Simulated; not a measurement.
# Charge state +1 of N_i (7-fold void) in Be3N2 (P6_3/mmc), part 2 of 2

Aim: the structure, spin and electronic states of N_i (7-fold void) in Be3N2 (P6_3/mmc) with charge +1. The model is a cell of 120 host atoms with 1 N put in.

Plane-wave PAW DFT, PBEsol; relaxation and single points of a defect supercell at fixed charge in a uniform background.

So far: The starting structure; Geometry, PBEsol.

## Step 2: Geometry, PBEsol (continued)

Level of this step: plane-wave PAW DFT, PBEsol; relaxation of all atoms of a defect supercell at fixed charge in a uniform background.

Relaxation path:

| step | energy less that of the first step (eV) | largest force component (eV/Å) |
| --- | --- | --- |
| 1 | 0.0000 | 3.2547 |
| 2 | -2.9106 | 2.1088 |
| 3 | -4.9994 | 3.7284 |
| 4 | -6.0078 | 2.9523 |
| 5 | -7.0025 | 3.2741 |
| 6 | -7.8581 | 1.4731 |
| 7 | -8.6357 | 2.0172 |
| 8 | -9.2003 | 0.3840 |
| 9 | -9.2592 | 0.1168 |
| 10 | -9.2633 | 0.0220 |
| 11 | -9.2637 | 0.0073 |

The atoms that moved most (Å, from the sites as typed, ahead of the random displacement, the mean shift of all atoms taken out):

| atom | dx | dy | dz | length |
| --- | --- | --- | --- | --- |
| N121 | 0.000 | 1.097 | -0.508 | 1.209 |
| N110 | 0.000 | 0.514 | -0.353 | 0.624 |
| Be97 | 0.000 | -0.280 | 0.028 | 0.281 |
| Be91 | -0.165 | -0.195 | 0.090 | 0.271 |
| Be92 | 0.166 | -0.194 | 0.090 | 0.270 |
| Be63 | 0.000 | 0.253 | -0.014 | 0.253 |
| Be99 | 0.165 | 0.167 | -0.075 | 0.247 |
| Be68 | -0.165 | 0.167 | -0.075 | 0.247 |

The largest force component ends at 0.0073 eV/Å, within the tolerance of 0.02 eV/Å. The energy fell by 9.26 eV, counted from the randomly displaced start.

Neighbours of N121 at the end:

| atom | distance (Å) |
| --- | --- |
| N110 | 1.278 |
| Be91 | 1.722 |
| Be92 | 1.722 |
| Be97 | 1.762 |
| Be104 | 2.030 |
| Be63 | 2.461 |
| Be68 | 2.508 |
| Be99 | 2.508 |
| N109 | 2.513 |
| N51 | 2.513 |

Among the atoms that came to bonding distance: N110–N121 1.28 Å (from 1.86).

## Step 3: Levels and charges at this geometry

The relaxed structure is kept and the sampling changed to a 2×2×2 shifted mesh. This run also reports how far each state near the gap is spread, and the spin density at the nuclei.

The sampling is now a 2×2×2 shifted mesh.

The input, qp1_M2.point/input.yaml:

```yaml
crystal:
  checkpoint: "../qp1_M2.relax.run"
  host: checkpoint
total_charge: 1
basis:
  ecutwfc: 420
  xc_grid: 2
hamiltonian:
  xc: pbesol
kpoints:
  mp_grid: { grid: [2, 2, 2], shift: [0.5, 0.5, 0.5] }
magnetization:
  spin_polarized: true
  initial_magnetization: 2
  spin_locking: { lock_magnetization: hard }
scf:
  occupations: { method: fermi_dirac, width: 0.01 }
  max_iter: 60
output:
  forces: true
  eigenvalues: true
  charged_corrections:
    epsilon: [4.54, 4.54, 5.47]
    static_epsilon: [11.71, 11.71, 32.82]
    defect_position: [0.5, 0.666667, 0.09025]
  eigenstates: { localisation: true }
  populations: true
  efg: {}
checkpoint:
  read: "../qp1_M2.relax.run"
  write: "../qp1_M2.point.run"
  compress: false
  write_wavefunctions: false
  write_every: 100000
```

Launch:

```sh
> dft run input.yaml --threads 4 --pin off --max-ram 7536MiB --backend cpu --events-out ev --progress --plain --runs-dir out
```

Numbers of over 12 decimals in the logs are rounded to 6 here.

What it wrote:

```text
[...]
crystal.checkpoint: the structure is that of <dir>, a `relax` run, at its step 11: its result, under pbesol at a charge of 1 e; 121 atoms read, 0 with a starting moment; crystal.structure_sha256 for this input is
[...]
Crystal: 121 atoms, lattice volume = 812.349 Å³
Basis set: ecut = 420 eV, 15933 PW (Γ), exchange–correlation on 144×144×144 points (8 copies of the dense FFT grid, shifted against one another)
Bands: 316, of which v1, the nominal top of the filled ones, is band 194 counted from 1 (193 counted from 0)
Symmetry: 1 space group operations
[...]
k-points: 4 of 8 (time reversal used)
[...]
Starting moments: Σ|m| = 2 μB on 121 of 121 sites; this step starts from the density that it was given
[...]
iter 1 solved again at ethr=2.45e-7 eV; its pass at ethr=3.10e-3 eV (dr2=9.52e-4 eV) is discarded
[...]
SCF iter   6: F=-25189.781652 eV  HF=-25189.781652 eV  |F-HF|=9.57e-10  |Δ(HF+E_count)|=   1.32e-8  Δρ=5.26e-7 (↑4.35e-7 ↓5.26e-7)  dr2=3.92e-9  dr2_m=7.94e-10  M=2.000 μB ∫|m|=2.079 μB  ethr=2.24e-11  ⟨swp⟩=3.0  Hψ=5310  notcnv=0
SCF 1 converged in 6 iterations: F = -25189.781652 eV  dr2 = 3.92e-9
[...]
SCF converged after 6 iterations
Stability checked in part: among states of this total moment the steps that led to this state did not find it unstable. No probe was made; neither looks for a lower state of another moment (fixed_total_moment; see scf.lower_state_search)
Magnetization: 2.0000 μB (195.0000 up, 193.0000 down)
Absolute magnetization: 2.0810 μB (∫|ρ↑−ρ↓|, with the PAW one-centre terms)
[...]
Per-site moments (μB) at R_I (Å): [(0.00140027, 0.688252), (0.00140154, 0.688269), (0.000142323, 0.687924), [... 118 left out ...]
Free energy (F): -25189.781652 eV
[...]
Internal energy: -25189.781652 eV  (E = F + TS)
E sigma→0 (E₀):  -25189.781652 eV
Fermi energy:    8.309141 (↑ 9.991704, ↓ 8.186588) eV
[...]
--- Forces (eV/Å), atoms counted from 1 ---
  atom   1  Be    -0.00711991    -0.00701373    -0.00905354
  atom   2  Be     0.00700534    -0.00735671    -0.00902018
  [... 30 atoms left out ...]
  atom  33  Be    -0.00015268    -0.01706619     0.00202583
  [... 17 atoms left out ...]
  atom  51  N     -0.02430826    -0.00939428    -0.00825363
  [... 39 atoms left out ...]
  atom  91  Be     0.00890182    -0.00039755    -0.00016535
  atom  92  Be    -0.01013160     0.00019561    -0.00038434
  [... 4 atoms left out ...]
  atom  97  Be     0.00006262     0.00921107     0.00011365
  [... 6 atoms left out ...]
  atom 104  Be    -0.00046384    -0.00795097     0.00186196
  [... 4 atoms left out ...]
  atom 109  N      0.02395755    -0.00970057    -0.00647039
  [... 5 atoms left out ...]
  atom 115  N     -0.00992806    -0.00338141     0.00616310
  atom 116  N      0.01131020    -0.00247747     0.00652595
  [... 4 atoms left out ...]
  atom 121  N      0.00072401    -0.06292353    -0.01091403
  max |Σ_I F_I| component: 3.86e-5 eV/Å
--- PAW observables at the nuclei: V_zz in 10²¹ V/m², potentials from the cell's mean, atoms counted from 1 ---
  [... 64 lines on atoms farther from the defect left out ...]
  atom  33  Be V_zz =    -0.428805   η = 0.3980   by run symmetry: allowed
            electrostatic potential = -243.824223 V   contact ρ = 235.695643 e/Å³   contact ρ_s (e/Å³): all electrons -0.000799, valence -0.000992
  [... 34 lines on atoms farther from the defect left out ...]
  atom  51  N  V_zz =    +1.448678   η = 0.3141   by run symmetry: allowed
[...]
atom  91  Be V_zz =    -0.399823   η = 0.9876   by run symmetry: allowed
[...]
atom  92  Be V_zz =    -0.399547   η = 0.9921   by run symmetry: allowed
[...]
atom  97  Be V_zz =    +0.532809   η = 0.6253   by run symmetry: allowed
[...]
atom 104  Be V_zz =    +1.175405   η = 0.0010   by run symmetry: allowed
[...]
atom 109  N  V_zz =    +1.448918   η = 0.3137   by run symmetry: allowed
[...]
atom 115  N  V_zz =    +1.876042   η = 0.2955   by run symmetry: allowed
[...]
atom 116  N  V_zz =    +1.876511   η = 0.2956   by run symmetry: allowed
[...]
atom 121  N  V_zz =    +2.920484   η = 0.1868   by run symmetry: allowed
[...]
F Makov-Payne    = n/a  (the rows are of the electrons' constant alone; dft place-levels tells what screens the charge)
[...]
--- Band table (eV; the first three rows and the last of 8) ---
[...]
[... further k-points left out ...]
--- Löwdin populations: 121 sites ---
  site symbol       q [e]    m [muB]
     0     Be      0.5166     0.0001
     1     Be      0.5166     0.0001
  [... 30 atoms left out ...]
    32     Be      0.5179    -0.0003
  [... 17 atoms left out ...]
    50      N      6.7795     0.0494
  [... 39 atoms left out ...]
    90     Be      0.5069    -0.0007
    91     Be      0.5069    -0.0007
  [... 4 atoms left out ...]
    96     Be      0.5052     0.0008
  [... 6 atoms left out ...]
   103     Be      0.5046    -0.0014
  [... 4 atoms left out ...]
   108      N      6.7795     0.0494
  [... 5 atoms left out ...]
   114      N      6.8343     0.0657
   115      N      6.8343     0.0657
  [... 4 atoms left out ...]
   120      N      5.8203     0.6761
  spilling = 0.047977 (of n_electrons = 388.000000)
```

Elapsed: 3.6 min, on 4 threads of Arm Neoverse V2, shared host; peak memory 5.3 GiB.

In the SCF lines HF is the Harris–Foulkes energy and dr2 the Hartree energy of the density residual, in eV; the loop may stop once dr2 is under the threshold and the program's other checks hold. Hψ counts applications of the Hamiltonian.

Under PBEsol at a 2×2×2 shifted mesh the largest force component on this structure is 0.06 eV/Å.

From eigenstates.tsv, first k-point; energies on the run's zero. The participation number counts the atoms that a state is spread over, of 121; bands count from 0.

| spin | band | energy (eV) | occupation | participation | largest share on | share |
| --- | --- | --- | --- | --- | --- | --- |
| down | 187 | 7.286 | 1.00 | 62.6 | N83 | 0.03 |
| down | 188 | 7.358 | 1.00 | 56.2 | N29 | 0.03 |
| down | 189 | 7.440 | 1.00 | 58.5 | N25 | 0.03 |
| down | 190 | 7.468 | 1.00 | 58.8 | N86 | 0.03 |
| down | 191 | 7.532 | 1.00 | 59.3 | N28 | 0.04 |
| down | 192 | 7.768 | 1.00 | 65.0 | N27 | 0.02 |
| down | 193 | 8.472 | 0.00 | 7.9 | N110 | 0.24 |
| down | 194 | 9.023 | 0.00 | 6.4 | N110 | 0.27 |
| down | 195 | 12.287 | 0.00 | 105.3 | Be63 | 0.02 |
| down | 196 | 12.386 | 0.00 | 83.4 | Be13 | 0.02 |
| down | 197 | 12.480 | 0.00 | 79.2 | Be14 | 0.03 |
| up | 189 | 7.421 | 1.00 | 57.4 | N25 | 0.03 |
| up | 190 | 7.451 | 1.00 | 56.1 | N55 | 0.03 |
| up | 191 | 7.509 | 1.00 | 59.3 | N28 | 0.04 |
| up | 192 | 7.724 | 1.00 | 56.0 | N110 | 0.05 |
| up | 193 | 7.797 | 1.00 | 27.5 | N110 | 0.11 |
| up | 194 | 8.144 | 1.00 | 8.2 | N110 | 0.24 |
| up | 195 | 12.262 | 0.00 | 102.5 | Be63 | 0.02 |
| up | 196 | 12.379 | 0.00 | 83.4 | Be13 | 0.02 |
| up | 197 | 12.469 | 0.00 | 79.6 | Be14 | 0.03 |
| up | 198 | 12.918 | 0.00 | 93.9 | Be73 | 0.02 |
| up | 199 | 12.938 | 0.00 | 73.4 | Be63 | 0.04 |

Under PBEsol at the first k-point of a 2×2×2 shifted mesh, the highest filled state is spin up, spread over 8 of 121 atoms, and the lowest empty one, 0.33 eV above it, is spin down, spread over 8 of 121 atoms.

Löwdin populations of the atoms near the centre, and their excess over far atoms of the same element, which can also hold differences between inequivalent host sites (the log counts sites from 0):

| atom | distance from the centre (Å) | electrons | excess |
| --- | --- | --- | --- |
| N121 | 1.20 | 5.820 | -1.006 |
| Be97 | 1.63 | 0.505 | -0.013 |
| Be91 | 1.70 | 0.507 | -0.012 |
| Be92 | 1.70 | 0.507 | -0.012 |
| Be33 | 1.74 | 0.518 | -0.001 |
| N51 | 1.93 | 6.780 | -0.047 |
| N109 | 1.93 | 6.780 | -0.047 |
| Be104 | 2.15 | 0.505 | -0.014 |

The largest moments in the atoms' spheres: N121 0.29, N110 0.29, N116 0.04, N115 0.04, N89 0.04, N120 0.04 μB.

Contact couplings A = (2/3) μ0 ge μB gN μN ρs / (2S h), for each element's most abundant magnetic isotope:

| atom | isotope | distance from the centre (Å) | contact spin density (e/Å³) | A (MHz) |
| --- | --- | --- | --- | --- |
| Be63 | 9Be | 3.53 | 0.0938 | -4.4 |
| Be97 | 9Be | 1.63 | 0.0936 | -4.4 |
| N121 | 14N | 1.20 | 0.161 | 3.9 |
| N110 | 14N | 2.47 | 0.161 | 3.9 |
| N109 | 14N | 1.93 | 0.134 | 3.2 |
| N51 | 14N | 1.93 | 0.134 | 3.2 |
| N19 | 14N | 4.50 | 0.134 | 3.2 |
| N81 | 14N | 4.50 | 0.134 | 3.2 |
| Be68 | 9Be | 3.51 | 0.0603 | -2.8 |
| Be99 | 9Be | 3.51 | 0.0603 | -2.8 |

From the caveats of place-levels on the PBEsol run of this state at a 2×2×2 shifted mesh, each cut to its opening words:

- charge +1 (2 μB): its displacements don't fall off away from the defect: farther atoms stand 0.014 Å off the host's places

## Step 4: Summary of results

| Item | Value |
| --- | --- |
| charge | +1 |
| total moment | 2.00 μB, locked in the input |
| energy over the lowest state of this charge, uncorrected | 0.13 eV |
| energy gained in the first finished relaxation of this state as set up | 9.26 eV, from the start as set up |
| largest displacement from the places given at the start | 1.21 Å |
| neighbours of N121 | N 1.28, Be 1.72, Be 1.72, Be 1.76, Be 2.03, Be 2.46, Be 2.51, Be 2.51, N 2.51, N 2.51 Å |
| correction by place-levels, image charge and alignment (PBEsol) | 0.20 eV |
| highest filled state at the first k-point | spin up, spread over 8 of 121 atoms |
| lowest empty state at the first k-point | 0.33 eV above it, spin down, spread over 8 of 121 atoms |
| largest contact hyperfine coupling | -4.4 MHz (9Be, Be63) |

What this shows: At charge +1 the cell relaxes by 9.26 eV from its start (a figure that depends in part on that start) in its first finished relaxation; after the last one (PBEsol) atoms stand up to 1.21 Å from the places given at the start; at the first k-point the highest filled state is spread over 8 of 121 atoms and the lowest empty one lies 0.33 eV above it. place-levels (PBEsol) holds charge +1 at 0 μB (lowest) and 2 μB (0.14 eV over the lowest), and puts (+1/0) at 0.37 eV above the valence top, with a gap of 3.25 eV. Another run of this charge, with another spin or start, lies 0.13 eV lower under PBEsol at a 2×2×2 shifted mesh, a margin that sampling or further relaxation can turn. The energy fell by 9.264 eV from the randomly displaced start; against the sites as typed, N121 ends farthest off, by 1.21 Å, once the mean shift is taken out. N121 ends 1.20 Å from where it was put, so the defect's name tells the start alone. What this leaves open: PBEsol makes the gap too small and tends to spread out bound carriers.

[Logs are printed without paths, hosts, clocks, repeated set-up lines and the standing remarks that a program may print on its own settings, such as how far it seeks lower states.]

[Hosts, paths, dates, database ids (printed as entryN), source tags and the programs' standing remarks are cut or masked in the printed files.]

[A defect's name tells the site on which it was built; relaxed atoms can leave that site.]

[For some hosts the program warned that the k-mesh of the response run may be too coarse for force constants and the static dielectric constant; such warnings are not shown here.]
